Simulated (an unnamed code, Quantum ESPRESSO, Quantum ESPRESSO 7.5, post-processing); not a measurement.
**Ni(111), 5 layers against a metal electrode**

Wanted: the capacitance of Ni(111), 5 layers by the effective screening medium.

Method: plane-wave DFT, PBEsol, GBRV ultrasoft pseudopotentials (geometry by the unnamed code with PAW datasets; geometry under PBE), in Quantum ESPRESSO 7.5.

**What experiment says.**

“Anisotropic work function of elemental crystals” (2019, arxiv:1902.07811) quotes from earlier work for Ni (clean (111) face): work function (clean (111) face) 5.36 eV.

This is a report of a sequence of runs, with most program output left out.

## 1. The structure

The cell holds 5 atoms: 5 Ni. Cell: a = 2.489 Å, b = 2.489 Å, c = 23.129 Å, α = 90.0°, β = 90.0°, γ = 60.0°. It derives from Ni. Vacuum lies along c.

## 2. Relaxation with the unnamed code

The geometry comes first, from a plane-wave PAW code, so that the later runs on this slab share one structure.

Contents of input.yaml:

```yaml
crystal:
  lattice:
    - [2.4890158698, 0.0, 0.0]
    - [1.2445079349, 2.1555509736, 0.0]
    - [0.0, 0.0, 23.1290917902]
  atoms:
    - { symbol: Ni, position: [0.6666666667, 0.6666666667, 0.3242669478], spin: 0.7 }
    - { symbol: Ni, position: [0.0, 0.0, 0.4121334739], spin: 0.7 }
    - { symbol: Ni, position: [0.3333333333, 0.3333333333, 0.5], spin: 0.7 }
    - { symbol: Ni, position: [0.6666666667, 0.6666666667, 0.5878665261], spin: 0.7 }
    - { symbol: Ni, position: [0.0, 0.0, 0.6757330522], spin: 0.7 }
magnetization:
  spin_polarized: true
kpoints:
  mp_grid: { grid: [12, 12, 1] }
hamiltonian:
  xc: pbe
scf:
  occupations: { method: fermi_dirac, width: 0.1 }
  convergence: { dr2_threshold: 1.0e-08 }
efield:
  axis: 3
  dipole_correction: true
  ramp_position: 0.97
  ramp_width: 0.04
relax:
  f_tol: 0.01
  constraints: [{ sites: [0, 1, 2] }]
output:
  write_potential: true
  write_density: true
  volumetric_format: npy
```

Command:

```console
$ dft run input.yaml --threads 8 --pin off --max-ram 16384MiB --backend cpu --events-out ev --progress --plain --runs-dir out
```

Elapsed: 28 s, on 8 threads of Intel Xeon Platinum 8259CL at 2.50GHz (Skylake/Cascade Lake), shared host; peak memory 0.78 GiB; 2.9 min of CPU time.

Step by step:

| step | energy less that of the first step (eV) | largest force component (eV/Å) |
| --- | --- | --- |
| 1 | 0.0000 | 0.1500 |
| 2 | -0.0014 | 0.0897 |
| 3 | -0.0021 | 0.0029 |

The atoms that moved most (Å):

| atom | dx | dy | dz | length |
| --- | --- | --- | --- | --- |
| Ni5 | 0.000 | 0.000 | -0.029 | 0.029 |

Final coordinates:

```xyz
5
Lattice="2.4890 0.0000 0.0000 1.2445 2.1556 0.0000 0.0000 0.0000 23.1291" Properties=species:S:1:pos:R:3
Ni    2.4890    1.4370    7.5000
Ni    0.0000    0.0000    9.5323
Ni    1.2445    0.7185   11.5645
Ni    2.4890    1.4370   13.5959
Ni    0.0000    0.0000   15.6000
```

 Held were the atoms numbered 1, 2 and 3; the forces quoted are those on the free ones.

Numbers from this step:

| Quantity | Value |
| --- | --- |
| free energy | -29197.4492 eV |
| energy at zero smearing | -29197.3077 eV |
| smearing term TS | 0.2829 eV |
| Fermi energy | 5.190 eV |
| magnetization | 3.378 μB |
| absolute magnetization | 3.868 μB |
| site moments | 0.7226, 0.7254, 0.6839, 0.7260, 0.7242 μB |
| symmetry operations | 6 |
| work function of the upper face | 5.051 eV |
| work function of the lower face | 5.060 eV |
| dipole along the normal | 2.59e-4 e·Å |

## 3. Self-consistent run, with startingpot = atomic

A first try, with the settings that serve most slabs.

Level of this step: plane-wave DFT, PBEsol, GBRV ultrasoft pseudopotentials (Quantum ESPRESSO 7.5).

Contents of q0.try.in:

```
&control
  prefix = 'q0'
  outdir = './out'
  pseudo_dir = './pseudo'
  calculation = 'scf'
  tprnfor = .true.
/
&system
  ibrav = 0
  nat = 5
  ntyp = 1
  ecutwfc = 40
  ecutrho = 200
  occupations = 'smearing'
  smearing = 'mv'
  degauss = 0.02
  assume_isolated = 'esm'
  esm_bc = 'bc3'
  tot_charge = -0.0161
  nspin = 2
  starting_magnetization(1) = 0.12
/
&electrons
  conv_thr = 1e-08
  mixing_beta = 0.4
  electron_maxstep = 120
  mixing_mode = 'local-TF'
/
ATOMIC_SPECIES
  Ni  58.6934  ni_pbesol_v1.4.uspp.F.UPF
CELL_PARAMETERS angstrom
  2.48901586975992 0.00000000000000 0.00000000000000
  1.24450793487996 2.15555097363471 0.00000000000000
  0.00000000000000 0.00000000000000 23.12909179020000
ATOMIC_POSITIONS crystal
  Ni  0.666666666667 0.666666666667 -0.110250614693
  Ni  0.000000000000 0.000000000000 -0.022384088593
  Ni  0.333333333333 0.333333333333 0.065482437507
  Ni  0.666666666667 0.666666666667 0.153310436411
  Ni  -0.000000000000 0.000000000000 0.239957393810
K_POINTS automatic
  12 12 1 0 0 0
```

Command:

```console
$ OMP_NUM_THREADS=1 mpirun -n 8 pw.x -nk 8 -in q0.try.in > q0.try.out
```

The run ended without convergence. The estimated SCF accuracy went from 746 Ry in the first cycle kept to 7.9e-07 Ry at best and 7.9e-07 Ry in the last.

From atomic densities this run did not converge under open boundaries; a start from the density of a periodic run is one way round.

## 4. Ground state

A plain periodic run, loosely converged, makes a sound starting density. Its levels are not used.

q0.pre.in, as its differences from the input of step 3:

```diff
@@ -1,3 +1,3 @@
 &control
-  prefix = 'q0'
+  prefix = 'q0.pre'
   outdir = './out'
@@ -16,5 +16,2 @@
   degauss = 0.02
-  assume_isolated = 'esm'
-  esm_bc = 'bc3'
-  tot_charge = -0.0161
   nspin = 2
@@ -23,3 +20,3 @@
 &electrons
-  conv_thr = 1e-08
+  conv_thr = 1e-05
   mixing_beta = 0.4
```

Command:

```console
$ OMP_NUM_THREADS=1 mpirun -n 8 pw.x -nk 8 -in q0.pre.in > q0.pre.out
```

Read from the output:

- free energy: -23337.9474 eV
- Fermi energy: 4.924 eV
- magnetization: 3.59 μB
- absolute magnetization: 4.13 μB
- site moments: 0.7725, 0.7728, 0.7313, 0.7722, 0.7724 μB

## 5. Ground state: charge -0.0161 e

The run with open boundaries is repeated, now from the density of the periodic run.

ESM with bc3 puts vacuum below and a metal electrode at the cell's upper end, z = c/2, which holds the counter charge and sets the zero of potential. tot_charge counts missing electrons, so a negative value adds electrons. The energies and forces that the log prints for charged cells are not used here.

q0.in, as its differences from the input of step 4:

```diff
@@ -1,3 +1,3 @@
 &control
-  prefix = 'q0.pre'
+  prefix = 'q0'
   outdir = './out'
@@ -16,2 +16,5 @@
   degauss = 0.02
+  assume_isolated = 'esm'
+  esm_bc = 'bc3'
+  tot_charge = -0.0161
   nspin = 2
@@ -20,3 +23,3 @@
 &electrons
-  conv_thr = 1e-05
+  conv_thr = 1e-08
   mixing_beta = 0.4
@@ -24,2 +27,3 @@
   mixing_mode = 'local-TF'
+  startingpot = 'file'
 /
```

Command:

```console
$ cp -r out/q0.pre.save out/q0.save
$ OMP_NUM_THREADS=1 mpirun -n 8 pw.x -nk 8 -in q0.in > q0.out
```

Read from the output:

| Item | Value |
| --- | --- |
| Fermi energy | -2.801 eV |
| magnetization | 3.58 μB |
| site moments | 0.7713, 0.773, 0.7306, 0.7706, 0.7673 μB |
| vacuum line at the lower end of the cell, over the Fermi level | 5.176 eV |
| slope of the potential above | -0.5429 eV/Å |
| vacuum line at the upper end of the cell, over the Fermi level | 2.801 eV |

The potential energy, planar mean oscillates, so the rows of the table below give means over windows of 2.02 Å about each position, cut where the curve ends. Its maxima inside the range that stand out by 2 % of the span (Å: eV): -1.5: -0.0861, 0.5: -0.177, 2.5: -0.160, 4.5: -0.338, 7.8: 4.67. Its minima: -2.5: -25.2, -0.5: -25.0, 1.5: -25.3, 3.6: -25.2, 5.5: -25.2.

Electrostatic potential energy of an electron; zero at the Fermi level. The potential energy, planar mean by z; means over each step:

| z (Å) | potential energy, planar mean (eV) |
| --- | --- |
| -10.55 | 5.18 |
| -8.53 | 5.18 |
| -6.51 | 5.17 |
| -4.49 | 4.39 |
| -2.47 | -10.7 |
| -0.45 | -10.9 |
| 1.57 | -10.9 |
| 3.59 | -10.9 |
| 5.61 | -10.5 |
| 7.63 | 4.30 |
| 9.65 | 3.84 |

The run needed 32 iterations to bring the estimated error under 1e-08 Ry. The cell keeps a moment of 3.6 μB.

Inside the slab this potential holds the local part of the pseudopotentials, which can be repulsive at the nuclei; only its value in the vacuum has a meaning of its own.

Gauss's law asks for a slope of 180.95 q/A = -0.543 eV/Å in the gap; the run gives -0.543.

## 6. SCF with pw.x: charge -0.008 e

The charge is stepped; where the run before has converged, its density is the start.

q1.in, as its differences from the input of step 5:

```diff
@@ -1,3 +1,3 @@
 &control
-  prefix = 'q0'
+  prefix = 'q1'
   outdir = './out'
@@ -18,3 +18,3 @@
   esm_bc = 'bc3'
-  tot_charge = -0.0161
+  tot_charge = -0.008
   nspin = 2
```

Command:

```console
$ cp -r out/q0.save out/q1.save
$ OMP_NUM_THREADS=1 mpirun -n 8 pw.x -nk 8 -in q1.in > q1.out
```

Read from the output:

```
Fermi energy                                                   : -3.984 eV
site moments                                                   : 0.7716, 0.7731, 0.7308, 0.7716, 0.7696 μB
vacuum line at the lower end of the cell, over the Fermi level : 5.170 eV
slope of the potential above                                   : -0.2697 eV/Å
vacuum line at the upper end of the cell, over the Fermi level : 3.984 eV
```

The electrode's potential over the Fermi level goes from 2.801 to 3.984 eV, the far face's from 5.176 to 5.170 eV.

## 7. Ground state

q2.in, as its differences from the input of step 6:

```diff
@@ -1,3 +1,3 @@
 &control
-  prefix = 'q1'
+  prefix = 'q2'
   outdir = './out'
@@ -18,3 +18,3 @@
   esm_bc = 'bc3'
-  tot_charge = -0.008
+  tot_charge = 0.0
   nspin = 2
```

Command:

```console
$ cp -r out/q1.save out/q2.save
$ OMP_NUM_THREADS=1 mpirun -n 8 pw.x -nk 8 -in q2.in > q2.out
```

This step gave:

| Property | Result |
| --- | --- |
| Fermi energy | -5.168 eV |
| magnetization | 3.59 μB |
| site moments | 0.7718, 0.7733, 0.7311, 0.7728, 0.7722 μB |
| vacuum line at the lower end of the cell, over the Fermi level | 5.181 eV |
| slope of the potential above | 1.63e-4 eV/Å |
| vacuum line at the upper end of the cell, over the Fermi level | 5.168 eV |

The run needed 29 iterations to bring the estimated error under 1e-08 Ry. The cell keeps a moment of 3.6 μB.

The electrode's potential over the Fermi level goes from 3.984 to 5.168 eV, the far face's from 5.170 to 5.181 eV.

## 8. Self-consistent run: charge 0.008 e

q3.in, as its differences from the input of step 7:

```diff
@@ -1,3 +1,3 @@
 &control
-  prefix = 'q2'
+  prefix = 'q3'
   outdir = './out'
@@ -18,3 +18,3 @@
   esm_bc = 'bc3'
-  tot_charge = 0.0
+  tot_charge = 0.008
   nspin = 2
```

Command:

```console
$ cp -r out/q2.save out/q3.save
$ OMP_NUM_THREADS=1 mpirun -n 8 pw.x -nk 8 -in q3.in > q3.out
```

This step gave:

* Fermi energy: -6.366 eV
* absolute magnetization: 4.14 μB
* site moments: 0.7722, 0.7734, 0.7312, 0.7739, 0.7749 μB
* vacuum line at the lower end of the cell, over the Fermi level: 5.187 eV
* slope of the potential above: 0.2701 eV/Å
* vacuum line at the upper end of the cell, over the Fermi level: 6.366 eV

The electrode's potential over the Fermi level goes from 5.168 to 6.366 eV, the far face's from 5.181 to 5.187 eV.

## 9. Ground state: charge 0.0161 e

q4.in, as its differences from the input of step 8:

```diff
@@ -1,3 +1,3 @@
 &control
-  prefix = 'q3'
+  prefix = 'q4'
   outdir = './out'
@@ -18,3 +18,3 @@
   esm_bc = 'bc3'
-  tot_charge = 0.008
+  tot_charge = 0.0161
   nspin = 2
```

Command:

```console
$ cp -r out/q3.save out/q4.save
$ OMP_NUM_THREADS=1 mpirun -n 8 pw.x -nk 8 -in q4.in > q4.out
```

Numbers from this step:

```
Fermi energy                                                   : -7.592 eV
magnetization                                                  : 3.6 μB
site moments                                                   : 0.7726, 0.7736, 0.7314, 0.7751, 0.7777 μB
vacuum line at the lower end of the cell, over the Fermi level : 5.180 eV
slope of the potential above                                   : 0.5434 eV/Å
vacuum line at the upper end of the cell, over the Fermi level : 7.592 eV
```

The electrode's potential over the Fermi level goes from 6.366 to 7.592 eV, the far face's from 5.187 to 5.180 eV.

## 10. Self-consistent run: charge 0.0322 e

q5.in, as its differences from the input of step 9:

```diff
@@ -1,3 +1,3 @@
 &control
-  prefix = 'q4'
+  prefix = 'q5'
   outdir = './out'
@@ -18,3 +18,3 @@
   esm_bc = 'bc3'
-  tot_charge = 0.0161
+  tot_charge = 0.0322
   nspin = 2
```

Command:

```console
$ cp -r out/q4.save out/q5.save
$ OMP_NUM_THREADS=1 mpirun -n 8 pw.x -nk 8 -in q5.in > q5.out
```

Read from the output:

```
Fermi energy                                                   : -10.06 eV
magnetization                                                  : 3.61 μB
absolute magnetization                                         : 4.15 μB
site moments                                                   : 0.7735, 0.7741, 0.7319, 0.7775, 0.7839 μB
vacuum line at the lower end of the cell, over the Fermi level : 5.191 eV
slope of the potential above                                   : 1.087 eV/Å
vacuum line at the upper end of the cell, over the Fermi level : 10.06 eV
```

The electrode's potential over the Fermi level goes from 7.592 to 10.058 eV, the far face's from 5.180 to 5.191 eV.

Gauss's law asks for a slope of 180.95 q/A = 1.086 eV/Å in the gap; the run gives 1.087.

Each curve counts from the Fermi level of its own run.

The potential energy (potential at -0.0161 e) oscillates, so the rows of the table below give means over windows of 2.02 Å about each position, cut where the curve ends. Its maxima inside the range that stand out by 2 % of the span (Å: eV): -1.5: -0.0861, 0.5: -0.177, 2.5: -0.160, 4.5: -0.338, 7.8: 4.67. Its minima: -2.5: -25.2, -0.5: -25.0, 1.5: -25.3, 3.6: -25.2, 5.5: -25.2.

The runs together. Potential energy against z; means over each step:

| z (Å) | potential at -0.0161 e (eV) | potential at -0.008 e (eV) | potential at 0 e (eV) | potential at 0.008 e (eV) | potential at 0.0161 e (eV) | potential at 0.0322 e (eV) |
| --- | --- | --- | --- | --- | --- | --- |
| -10.55 | 5.18 | 5.17 | 5.18 | 5.19 | 5.18 | 5.19 |
| -8.53 | 5.18 | 5.17 | 5.18 | 5.19 | 5.18 | 5.19 |
| -6.51 | 5.17 | 5.17 | 5.18 | 5.18 | 5.18 | 5.19 |
| -4.49 | 4.39 | 4.39 | 4.40 | 4.40 | 4.40 | 4.41 |
| -2.47 | -10.7 | -10.7 | -10.7 | -10.7 | -10.7 | -10.7 |
| -0.45 | -10.9 | -10.9 | -10.9 | -10.9 | -10.9 | -10.9 |
| 1.57 | -10.9 | -10.9 | -10.9 | -10.9 | -10.9 | -10.9 |
| 3.59 | -10.9 | -10.9 | -10.9 | -10.9 | -10.9 | -10.9 |
| 5.61 | -10.5 | -10.6 | -10.6 | -10.6 | -10.6 | -10.6 |
| 7.63 | 4.30 | 4.46 | 4.62 | 4.80 | 4.99 | 5.38 |
| 9.65 | 3.84 | 4.50 | 5.16 | 5.85 | 6.55 | 7.98 |

## 11. Potential against charge, and the capacitance

This step gave:

| Quantity | Value |
| --- | --- |
| mean capacitance (straight-line fit) | 1.987 μF/cm² |
| effective gap ε₀/C | 4.457 Å |

Electrode's potential less the Fermi level against charge of the slab:

| charge of the slab (1e13 e/cm²) | electrode's potential less the Fermi level (eV) |
| --- | --- |
| -3.00 | 2.80 |
| -1.49 | 3.98 |
| 0.00 | 5.17 |
| 1.49 | 6.37 |
| 3.00 | 7.59 |
| 6.00 | 10.1 |

Differential capacitance against charge of the slab:

| charge of the slab (1e13 e/cm²) | differential capacitance (μF/cm²) |
| --- | --- |
| -2.25 | 2.04 |
| -0.75 | 2.02 |
| 0.75 | 1.99 |
| 2.25 | 1.97 |
| 4.50 | 1.95 |

## 12. Ground state: constant Fermi level -3.0 eV

GC-SCF turns the question round: the Fermi level is set (gcscf_mu, against the electrode) and the charge is found.

mu0.in, as its differences from the input of step 10:

```diff
@@ -1,3 +1,3 @@
 &control
-  prefix = 'q5'
+  prefix = 'mu0'
   outdir = './out'
@@ -18,12 +18,16 @@
   esm_bc = 'bc3'
-  tot_charge = 0.0322
+  lgcscf = .true.
+  gcscf_mu = -3.0
   nspin = 2
   starting_magnetization(1) = 0.12
+  gcscf_conv_thr = 0.001
 /
 &electrons
-  conv_thr = 1e-08
-  mixing_beta = 0.4
-  electron_maxstep = 120
-  mixing_mode = 'local-TF'
-  startingpot = 'file'
+  conv_thr = 1e-09
+  mixing_beta = 0.2
+  electron_maxstep = 160
+  mixing_mode = 'TF'
+  diagonalization = 'rmm-davidson'
+  diago_rmm_conv = .false.
+  diago_full_acc = .true.
 /
```

Command:

```console
$ OMP_NUM_THREADS=1 mpirun -n 8 pw.x -nk 8 -in mu0.in > mu0.out
```

The run ended with an error.

## 13. Self-consistent run: constant Fermi level -6.0 eV

mu1.in, as its differences from the input of step 12:

```diff
@@ -1,3 +1,3 @@
 &control
-  prefix = 'mu0'
+  prefix = 'mu1'
   outdir = './out'
@@ -19,3 +19,3 @@
   lgcscf = .true.
-  gcscf_mu = -3.0
+  gcscf_mu = -6.0
   nspin = 2
```

Command:

```console
$ OMP_NUM_THREADS=1 mpirun -n 8 pw.x -nk 8 -in mu1.in > mu1.out
```

The run ended with an error.

(Continued in part 2 of 2.)

[Logs are printed without paths, hosts, clocks, repeated set-up lines and the standing remarks that a program may print on its own settings, such as how far it seeks lower states.]

[Hosts, paths, dates, database ids (printed as entryN), source tags and the programs' standing remarks are cut or masked in the printed files.]

[Maps of the electrostatic potential energy from the unnamed code leave out the sawtooth potential of an applied field or a dipole correction, so their vacuum need not be flat; planar profiles and work functions include it.]
